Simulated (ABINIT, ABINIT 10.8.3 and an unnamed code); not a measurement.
# Do two plane-wave codes agree on SnS2 (Berndtite-2T)?

Wanted: a cross-check of GW on SnS2 (Berndtite-2T) between programs and kinds of potentials.

Main program and level: ABINIT 10.8.3 and the unnamed code; PBE and many-body steps on it, plane waves.

The database entry behind the starting cell differs from later determinations by our own check (c about 0.5 % short), so it need not match the best structure at ambient conditions.

**1. Starting point**

Symmetry: P-3m1, No. 164, trigonal system. Conventional cell: a = 3.639 Å, b = 3.639 Å, c = 5.868 Å, α = 90.00°, β = 90.00°, γ = 120.00°. Sn has 6 S at 2.56 Å nearest. Nearest to S lie 3 Sn at 2.56 Å. Farther neighbours and most contacts between anions are not listed.

The cell and positions come from the Crystallography Open Database and are kept as given unless a step says otherwise.

**2. Empty states on the mesh, 3×3×4 mesh, 457 bands**

This step: ABINIT 10.8.3; DFT, PBE, plane waves, norm-conserving pseudopotentials.

The sums over transitions need many empty states on a uniform mesh; this step solves for them.

File run.abi:

```
acell 3*1.0 Angstrom
rprim 
  3.639000000016 -0.000000000004 0.000000000000
  -1.819500000005 3.151466444388 0.000000000000
  0.000000000000 0.000000000000 5.868000000000
ntypat 2
znucl 50 16
natom 3
typat 1 2 2
xred 
  0.000000000000 0.000000000000 0.000000000000
  0.333333333333 0.666666666667 0.250000000000
  0.666666666667 0.333333333333 0.750000000000
pp_dirpath "pseudos"
pseudos "Sn.upf, S.upf"
ecut 38
ngkpt 3 3 4
nshiftk 1
shiftk 0 0 0
kptopt 1
chksymbreak 0
irdden 1
istwfk *1
nband 457
prtvol 0
optdriver 6
gwr_task "HDIAGO"
paral_kgb 0
occopt 1
indata_prefix "in"
outdata_prefix "out"
tmpdata_prefix "tmp"
```

On the command line:

```sh
> OMP_NUM_THREADS=1 mpirun -n 8 abinit run.abi > log
```

Numbers of over 12 decimals in the logs are rounded to 6 here.

Output:

```text
.Version 10.8.3 of ABINIT. v10.8.2 released Aug 2026.

 Symmetries : space group P-3 m 1 (#164); Bravais hP (primitive hexag.)
[... echo of the input left out ...]
== DATASET  1 ==================================================================
-   mpi_nproc: 8, omp_nthreads: 1 (-1 if OMP is not activated)

--- !DatasetInfo
iteration_state: {dtset: 1, }
dimensions: {natom: 3, nkpt: 10, mband: 457, nsppol: 1, nspinor: 1, nspden: 1, mpw: 5155, }
cutoff_energies: {ecut:  38.0, pawecutdg:  -1.0, }
[...]
Indirect band gap semiconductor
 Fundamental gap:     1.733 (eV)
   VBM:     4.862 (eV) at k: [ 0.0000E+00,  0.0000E+00,  0.0000E+00]
   CBM:     6.594 (eV) at k: [-3.3333E-01,  0.0000E+00,  2.5000E-01]
 Direct gap:         1.967 (eV) at k: [ 0.0000E+00,  0.0000E+00,  0.0000E+00]

== END DATASET(S) ==============================================================
================================================================================

 -outvars: echo values of variables after computation  --------
           etotal      0.0000000000E+00
            nband         457
             nkpt          10
          spgroup         164
 [... the other variables as echoed above ...]

 Calculation completed.
```

Hardware: 8 MPI ranks of Arm Neoverse N1, shared host.

Numbers from this step:

```
gap                                                           : 1.733 eV
k of the valence top                                          : 0, 0, 0
k of the conduction bottom                                    : -0.3333, 0, 0.25
least direct gap                                              : 1.967 eV
k points computed                                             : 10
lowest point of the top converged band, above the valence top : 188.3102 eV
```

On this mesh the gap is 1.733 eV.

The density comes from a self-consistent run that is not shown.

**3. Screening, 3×3×4 mesh, 193 bands, screening to 176.9 eV**

The RPA dielectric matrix is built and inverted for each q.

This step: RPA screening on PBE, plane waves, norm-conserving pseudopotentials.

run.abi: that of step 2 with these lines changed.

```diff
@@ -21,10 +21,11 @@
 chksymbreak 0
-irdden 1
 istwfk *1
-nband 457
-prtvol 0
-optdriver 6
-gwr_task "HDIAGO"
-paral_kgb 0
 occopt 1
+irdwfk 1
+optdriver 3
+nband 193
+ecuteps 6.5
+inclvkb 2
+awtr 1
+symchi 1
 indata_prefix "in"
```

Output:

```text
.Version 10.8.3 of ABINIT. v10.8.2 released Aug 2026.

 Symmetries : space group P-3 m 1 (#164); Bravais hP (primitive hexag.)
[... echo of the input left out ...]
== DATASET  1 ==================================================================
-   mpi_nproc: 8, omp_nthreads: 1 (-1 if OMP is not activated)

--- !DatasetInfo
iteration_state: {dtset: 1, }
dimensions: {natom: 3, nkpt: 10, mband: 193, nsppol: 1, nspinor: 1, nspden: 1, mpw: 5155, }
cutoff_energies: {ecut:  38.0, pawecutdg:  -1.0, }
electrons: {nelect:   3.40000000E+01, charge:   0.00000000E+00, occopt:   1.00000000E+00, tsmear:   1.00000000E-02, }

 SCREENING: Calculation of the susceptibility and dielectric matrices

 Based on a program developped by R.W. Godby, V. Olevano, G. Onida, and L. Reining.
 Incorporated in ABINIT by V. Olevano, G.-M. Rignanese, and M. Torrent.
.Using double precision arithmetic ; gwpc =  8

[... cell and pseudopotentials left out ...]
--------------------------------------------------------------------------------

 ==== K-mesh for the wavefunctions ====
 Number of points in the irreducible wedge :    10
[... list of points left out ...]
 Together with 12 symmetry operations and time-reversal symmetry
 yields    36 points in the full Brillouin Zone.

 ==== Q-mesh for the screening function ====
 Number of points in the irreducible wedge :    10
[... list of points left out ...]
 Together with 12 symmetry operations and time-reversal symmetry
 yields    36 points in the full Brillouin Zone.

 setmesh: FFT mesh size selected  =    24x   24x   45
          total number of points  =        25920

 vcoul_init : cutoff-mode = AUXILIARY_FUNCTION
 q-points for optical limit:   1
     1)      0.000010    0.000020    0.000030

- screening: taking advantage of time-reversal symmetry
- Maximum band index for partially occupied states nbvw = 17
- Remaining bands to be divided among processors   nbcw = 176
- Number of bands treated by each node ~22

 Number of electrons calculated from density =   34.0000; Expected =   34.0000
 average of density, n =  0.074868
 r_s =    1.4719
 omega_plasma =   26.3939 [eV]

 calculating chi0 at frequencies [eV] :
  1    0.000000E+00    0.000000E+00
  2    0.000000E+00    2.639395E+01

--------------------------------------------------------------------------------
  q-point number  1        q = ( 0.000000, 0.000000, 0.000000) [r.l.u.]
--------------------------------------------------------------------------------
[... chi0 elements left out ...]
 For q-point:  0.000010 0.000020 0.000030
  dielectric constant =  10.8508
  dielectric constant without local fields =  12.6274

  Average fulfillment of the sum rule on Im[epsilon] for q-point    1 :     74.98  [%]
[... wings left out ...]
  q-point number  2        q = ( 0.333333, 0.000000, 0.000000) [r.l.u.]
--------------------------------------------------------------------------------
[... chi0 elements left out ...]
  Average fulfillment of the sum rule on Im[epsilon] for q-point    2 :     78.67  [%]

 [... 8 further q-points ...]
```

Numbers from this step:

| Quantity | Value |
| --- | --- |
| ε∞ with local fields, on this mesh, along the program's q direction | 10.85 |
| the same without local fields | 12.63 |
| plasma frequency | 26.39 eV |
| plane waves in the screening matrix | 373 |

Local fields lower ε∞ by 14 %. On a Γ-centred mesh this coarse the value itself is usually too large, while a short band sum pulls it down.

**4. ABINIT, norm-conserving, Godby-Needs plasmon pole**

The self-energy is evaluated for the states that the input lists, and the levels follow from it, in one-shot runs by the linearised quasiparticle equation.

This step: G0W0 on PBE, plane waves, norm-conserving pseudopotentials.

run.abi: that of step 3 with these lines changed.

```diff
@@ -24,8 +24,17 @@
 irdwfk 1
-optdriver 3
+optdriver 4
 nband 193
+gwcalctyp 0
+ecutsigx 38
+symsigma 1
+nkptgw 2
+kptgw 
+  0.0000000000 0.0000000000 0.0000000000
+  -0.3333333333 0.0000000000 0.2500000000
+bdgw 
+  15 19
+  16 19
 ecuteps 6.5
-inclvkb 2
-awtr 1
-symchi 1
+irdscr 1
+ppmodel 1
 indata_prefix "in"
```

Output:

```text
.Version 10.8.3 of ABINIT. v10.8.2 released Aug 2026.

 Symmetries : space group P-3 m 1 (#164); Bravais hP (primitive hexag.)
[... echo of the input left out ...]
== DATASET  1 ==================================================================
-   mpi_nproc: 8, omp_nthreads: 1 (-1 if OMP is not activated)

--- !DatasetInfo
iteration_state: {dtset: 1, }
dimensions: {natom: 3, nkpt: 10, mband: 193, nsppol: 1, nspinor: 1, nspden: 1, mpw: 5155, }
cutoff_energies: {ecut:  38.0, pawecutdg:  -1.0, }
electrons: {nelect:   3.40000000E+01, charge:   0.00000000E+00, occopt:   1.00000000E+00, tsmear:   1.00000000E-02, }

 SIGMA: Calculation of the GW corrections

 Based on a program developped by R.W. Godby, V. Olevano, G. Onida, and L. Reining.
 Incorporated in ABINIT by V. Olevano, G.-M. Rignanese, and M. Torrent.
.Using double precision arithmetic ; gwpc =  8

[... cell and pseudopotentials left out ...]
--------------------------------------------------------------------------------

 ==== K-mesh for the wavefunctions ====
 Number of points in the irreducible wedge :    10
[... list of points left out ...]
 Together with 12 symmetry operations and time-reversal symmetry
 yields    36 points in the full Brillouin Zone.

 ==== Q-mesh for screening function ====
 Number of points in the irreducible wedge :    10
[... list of points left out ...]
 Together with 12 symmetry operations and time-reversal symmetry
 yields    36 points in the full Brillouin Zone.

 vcoul_init : cutoff-mode = AUXILIARY_FUNCTION
 q-points for optical limit:   1
     1)      0.000010    0.000020    0.000030
 setmesh: FFT mesh size selected  =    36x   36x   64
          total number of points  =        82944

 Number of electrons calculated from density =   34.0000; Expected =   34.0000
 average of density, n =  0.074868
 r_s =    1.4719
 omega_plasma =   26.3939 [eV]

 === KS Band Gaps ===
  >>>> For spin  1
   Minimum direct gap =   1.9668 [eV], located at k-point      :   0.0000  0.0000  0.0000
   Fundamental gap    =   1.7326 [eV], Top of valence bands at :   0.0000  0.0000  0.0000
                                       Bottom of conduction at :  -0.3333  0.0000  0.2500
 SIGMA fundamental parameters:
 PLASMON POLE MODEL  1
 number of plane-waves for SigmaX                 5155
 number of plane-waves for SigmaC and W            373
 number of plane-waves for wavefunctions          5155
 number of bands                                   193
 number of independent spin polarizations            1
 number of spinorial components                      1
 number of k-points in IBZ                          10
 number of q-points in IBZ                          10
 number of symmetry operations                      12
 number of k-points in BZ                           36
 number of q-points in BZ                           36
 number of frequencies for dSigma/dE                 9
 frequency step for dSigma/dE [eV]                0.25
 number of omega for Sigma on real axis              0
 max omega for Sigma on real axis  [eV]           0.00
 zcut for avoiding poles [eV]                     0.10

 EPSILON^-1 parameters (SCR file):
 dimension of the eps^-1 matrix on file            373
 dimension of the eps^-1 matrix used               373
 number of plane-waves for wavefunctions          5155
 number of bands                                   193
 number of q-points in IBZ                          10
 number of frequencies                               2
 number of real frequencies                          1
 number of imag frequencies                          1

 matrix elements of self-energy operator (all in [eV])

 Perturbative Calculation

--- !SelfEnergy_ee
iteration_state: {dtset: 1, }
kpoint     : [   0.000,    0.000,    0.000, ]
spin       : 1
KS_gap     :    1.967
QP_gap     :    2.990
Delta_QP_KS:    1.023
data: !SigmaeeData |
     Band     E0 <VxcDFT>   SigX SigC(E0)      Z dSigC/dE  Sig(E)    E-E0       E
       15   4.476 -13.684 -16.146   1.769   0.775  -0.290 -14.222  -0.538   3.938
       16   4.476 -13.684 -16.146   1.769   0.775  -0.290 -14.222  -0.538   3.938
       17   4.862 -13.525 -15.648   1.427   0.780  -0.282 -14.068  -0.543   4.319
       18   6.828 -13.105  -9.127  -3.382   0.804  -0.243 -12.625   0.480   7.308
       19   8.516 -10.945  -6.271  -4.123   0.814  -0.228 -10.497   0.448   8.964

--- !SelfEnergy_ee
iteration_state: {dtset: 1, }
kpoint     : [  -0.333,    0.000,    0.250, ]
spin       : 1
KS_gap     :    2.150
QP_gap     :    3.179
Delta_QP_KS:    1.029
data: !SigmaeeData |
     Band     E0 <VxcDFT>   SigX SigC(E0)      Z dSigC/dE  Sig(E)    E-E0       E
       16   4.028 -13.011 -15.554   1.775   0.779  -0.283 -13.609  -0.599   3.429
       17   4.444 -13.515 -15.948   1.719   0.776  -0.288 -14.069  -0.555   3.889
       18   6.594 -12.705  -8.907  -3.207   0.803  -0.245 -12.230   0.475   7.069
       19   9.768 -11.195  -6.414  -4.215   0.807  -0.239 -10.738   0.457  10.225

== END DATASET(S) ==============================================================
================================================================================

 -outvars: echo values of variables after computation  --------
           etotal      0.0000000000E+00
            nband         193
             nkpt          10
          spgroup         164
 [... the other variables as echoed above ...]

 Calculation completed.
```

This step gave:

```yaml
g0w0_gap_on_the_points_computed: 2.75 eV
starting_gap_on_the_mesh: 1.733 eV
k_of_the_valence_top: 0, 0, 0
k_of_the_conduction_bottom: -0.3333, 0, 0.25
z_at_the_valence_top: 0.78
z_at_the_conduction_bottom: 0.803
least_direct_g0w0_gap_on_the_computed_points: 2.989 eV
```

The gap on the mesh goes from 1.73 eV to 2.75 eV, a correction of +1.02 eV.

**5. The unnamed code, norm-conserving, Godby-Needs plasmon pole**

This step: unnamed code; G0W0 on PBE, plane waves, norm-conserving pseudopotentials.

G0W0 replaces the xc potential by the self-energy, built once from these orbitals. Only a window of levels is corrected, while the sums run over the empty bands that the input names.

File input.yaml:

```yaml
crystal:
  lattice:
    - [3.639, 0.0, 0.0]
    - [-1.8195, 3.1514664444, 0.0]
    - [0.0, 0.0, 5.868]
  atoms:
    - { symbol: Sn, position: [0.0, 0.0, 0.0] }
    - { symbol: S, position: [0.3333333333, 0.6666666667, 0.25] }
    - { symbol: S, position: [0.6666666667, 0.3333333333, 0.75] }
kpoints:
  mp_grid: { grid: [3, 3, 4] }
hamiltonian:
  xc: pbe
  pseudopotentials: { kind: nc, accuracy: stringent }
scf:
  occupations: { method: fixed }
gw:
  n_empty_bands: 176
  ecut_chi: 176.87
  qp_bands: [v2, c2]
  qp_kpoints: [[0.0, 0.0, 0.0], [-0.3333333333333, 0.0, 0.25]]
  screening: { model: godby_needs }
  pair_densities: pseudo
  plasmon_pole_fit_frequency: 26.3939
basis:
  ecutwfc: 1034.03
```

On the command line:

```sh
> dft run input.yaml --threads 8 --pin off --max-ram 14745MiB --backend cpu --events-out ev --progress --plain --runs-dir out
```

Output:

```text
Warning: basis.ecutwfc = 1034.03 eV is below the records' recommended 1387.780699 eV, and the density's cutoff is lower with it unless basis.ecutrho_ratio is high enough to keep the records' density cutoff: compare with a run at a higher cutoff
Engine: dft, aarch64-unknown-linux-gnu
Pseudopotentials: kind: nc
Pseudopotential: Sn, nc, valence charge 22, recommended cutoff 1387.780699 eV (normal), Sn.nc.paw (PseudoDojo's, or run here from an input of PseudoDojo's; its table is named by hamiltonian.pseudopotentials.accuracy)
Pseudopotential: S, nc, valence charge 6, recommended cutoff 770 eV (normal), S.nc.paw (PseudoDojo's, or run here from an input of PseudoDojo's; its table is named by hamiltonian.pseudopotentials.accuracy)
Functional definition: PBE
  parameter kappa = 0.804
  parameter beta = 0.066725
  exchange = pbe_x(kappa = kappa, mu = beta*pi^2/3)
  correlation = pbe_c(beta = beta)
Crystal: 3 atoms, lattice volume = 67.295 Å³
Basis set: ecut = 1034.03 eV, 5155 PW (Γ)
Bands: 21, of which v1, the nominal top of the filled ones, is band 17 counted from 1 (16 counted from 0)
Symmetry: 12 space group operations
Space group: P-3m1 (ITA 164), of the structure as read, at distance tolerance 4.1e-5 Å
k-points: 10 of 36
Non-local potential: Sn, projectors of the file, l = 0: 2, l = 1: 2, l = 2: 2
Non-local potential: S, projectors of the file, l = 0: 2, l = 1: 2, l = 2: 2
Initial density: superposition of atomic densities (chi_scale 0.1, normalization cell, long waves kept (reshape's long-wave potential 0.09 eV rms))
Initial wavefunctions: pseudopotential atomic-orbital guess
Functional: x = pbe(κ = 0.804, μ = 0.219515), c = pbe(β = 0.066725)
SCF iter   1: F=—  HF=-6628.871100 eV  |F-HF|=—  |Δ(HF+E_count)|=         —  Δρ=3.84e-2  dr2=1.08e0  ethr=3.10e-3  ⟨swp⟩=5.1  Hψ=912  notcnv=0  defer=15
preconditioner: auto → Resta (q_TF=auto, 2.435 Å⁻¹)  ε∞=3.0  [insulator: Δε(μ)=1.724 eV  Ē_g=16.357 eV  n_scr=22 (ndim 8)  ℏωp=23.1 eV  f_vac=0.020  ε∞_Penn≈3.0]
SCF iter   2: F=—  HF=-6628.629639 eV  |F-HF|=—  |Δ(HF+E_count)|=   2.41e-1  Δρ=1.92e-2  dr2=2.29e-1  ethr=3.10e-3  ⟨swp⟩=2.5  Hψ=322  notcnv=0  defer=17
SCF iter   3: F=—  HF=-6628.606907 eV  |F-HF|=—  |Δ(HF+E_count)|=   2.27e-2  Δρ=4.00e-3  dr2=8.04e-3  ethr=6.75e-4  ⟨swp⟩=3.1  Hψ=325  notcnv=0  defer=17
SCF iter   4: F=—  HF=-6628.611026 eV  |F-HF|=—  |Δ(HF+E_count)|=   4.12e-3  Δρ=1.05e-3  dr2=1.10e-3  ethr=2.36e-5  ⟨swp⟩=3.0  Hψ=330  notcnv=0  defer=17
SCF iter   5: F=—  HF=-6628.611134 eV  |F-HF|=—  |Δ(HF+E_count)|=   1.08e-4  Δρ=2.91e-4  dr2=5.66e-5  ethr=3.23e-6  ⟨swp⟩=2.4  Hψ=342  notcnv=0  defer=17
SCF iter   6: F=—  HF=-6628.611236 eV  |F-HF|=—  |Δ(HF+E_count)|=   1.02e-4  Δρ=9.95e-5  dr2=9.74e-6  ethr=1.66e-7  ⟨swp⟩=2.9  Hψ=466  notcnv=0  defer=17
SCF iter   7: F=—  HF=-6628.611240 eV  |F-HF|=—  |Δ(HF+E_count)|=   4.12e-6  Δρ=2.27e-5  dr2=5.99e-7  ethr=2.86e-8  ⟨swp⟩=2.4  Hψ=294  notcnv=0  defer=18
SCF iter   8: F=-6628.611240 eV  HF=-6628.611240 eV  |F-HF|=4.34e-8  |Δ(HF+E_count)|=   1.83e-7  Δρ=3.96e-6  dr2=1.41e-8  ethr=2.94e-10  ⟨swp⟩=9.0  Hψ=1098  notcnv=0
SCF 1 converged in 8 iterations: F = -6628.611240 eV  dr2 = 1.41e-8
NSCF: frozen V_eff on 10 k-points
G₀W₀ screening: q 1/10
[... further progress lines ...]
NSCF: frozen V_eff on 1 k-points
NSCF: frozen V_eff on 1 k-points
SCF converged after 8 iterations
Free energy (F): -6628.611240 eV
Harris-Foulkes:  -6628.611240 eV  (|F-HF|=4.34e-8)
Internal energy: -6628.611240 eV  (E = F + TS)
E sigma→0 (E₀):  -6628.611240 eV
Fermi energy:    7.635772 eV
--- Per-component energies (eV) ---
  E_band       = -797.877598
  E_kinetic    = 2313.218703
  E_local      = -7645.259233  (includes V_loc(G=0)·N_el)
  E_nonlocal   = -83.815622
  E_hartree    = 2731.873124
  E_xc         = -907.700841
  E_vxc        = -845.770516  (∫ρ·V_xc dr)
  E_ewald      = -3036.927371
  E_smearing   = -0.000000  (= −TS)
  E_closure    = 0.000000  (closes the sum)
  Σ components = -6628.611240   (vs F -6628.611240, Δ=0.00e0)
--- Band table (eV; the first three rows and the last of 10) ---
  k-point 0: bands = [... 13 lower, 6.9774, 7.2533, 7.2533, 7.6358, 9.5825, 11.2612, 13.0335, 13.0335]
  k-point 1: bands = [... 13 lower, 6.9258, 6.9258, 7.3307, 7.3307, 10.2755, 11.3047, 12.8969, 12.8969]
  k-point 2: bands = [... 13 lower, 6.8891, 6.8891, 7.3937, 7.3937, 10.7405, 11.3404, 12.7690, 12.7690]
  k-point 9: bands = [... 13 lower, 3.5021, 3.9920, 7.2742, 7.2742, 10.6990, 12.9747, 12.9747, 14.6939]
--- G₀W₀: ω_p = 26.3939 eV, 36 q-points, 176 empty bands' worth ---
  eigenvalues of the whole cell's RPA ε∞ on this k-mesh (on a slab, of 1 + 4πα/V) = 6.6030, 12.5766, 12.5766; static W/v taken at q = 0 is 0.042532
  GN-PPA: 1550744/4682349 pairs with Re ω̃² < 0 across q-mesh
  bands read: the sum over 193 bands ends inside a degenerate multiplet in 2 slots, whose members it reads at an even weight; the widest, k=0: bands 193 to 194 (counted from 1) at 1/2 each
    ik  band        ε_KS         Σx   Σc(E_QP)       V_xc       Z   E_QP_lin       E_QP  E_QP is
     0    16      7.2533   -16.6469     2.2861   -13.6676  0.7666     6.5569     6.5601  root
     0    17      7.6358   -16.1528     1.9496   -13.5139  0.7698     6.9442     6.9465  root
     0    18      9.5825    -9.1402    -3.7556   -13.1128  0.7958     9.7996     9.7993  root
     0    19     11.2612    -6.2963    -4.4745   -10.9669  0.8062    11.4580    11.4573  root
     4    16      6.7950   -16.0597     2.3169   -12.9966  0.7708     6.0455     6.0488  root
     4    17      7.2229   -16.4475     2.2374   -13.4978  0.7672     6.5073     6.5105  root
     4    18      9.3470    -8.9052    -3.5612   -12.6946  0.7935     9.5754     9.5752  root
     4    19     12.5184    -6.4308    -4.5747   -11.2088  0.7998    12.7225    12.7217  root
```

The job ended after 33 s (8 threads; peak memory 1.4 GiB; 3.4 min of CPU time).

This step gave:

```yaml
g0w0_gap_on_the_points_computed: 2.629 eV
starting_gap_on_the_mesh: 1.711 eV
z_at_the_valence_top: 0.7698
z_at_the_conduction_bottom: 0.7935
k_of_the_valence_top: 0, 0, 0
k_of_the_conduction_bottom: 0, 0.3333, 0.25
gap_by_the_linearised_equation: 2.631 eV
```

Against G0W0 in ABINIT (3×3×4 mesh, 193 bands, screening to 176.9 eV, Godby-Needs plasmon pole), the gap moves by −0.121 eV.

[end of part 1 of 2]

[Paths, hosts, dates, memory and timing lines, banners, echoed tables and standing remarks are left out of the program output.]

[Logs are printed without paths, hosts, clocks, repeated set-up lines and the standing remarks that a program may print on its own settings, such as how far it seeks lower states.]

[Runs of the session that timed out or met a known fault of the program may be left out.]

[Hosts, paths, dates, database ids (printed as entryN), source tags and the programs' standing remarks are cut or masked in the printed files.]

[G0W0 gaps are taken among the corrected bands and points alone; a level outside them can change the order at an edge.]

[Where the unnamed code stands beside ABINIT at settings called matched, ABINIT's density can come from a denser mesh and the files from another edition; pairs whose starting gaps differed by over 0.03 eV were left out, so agreement reads better than it is.]
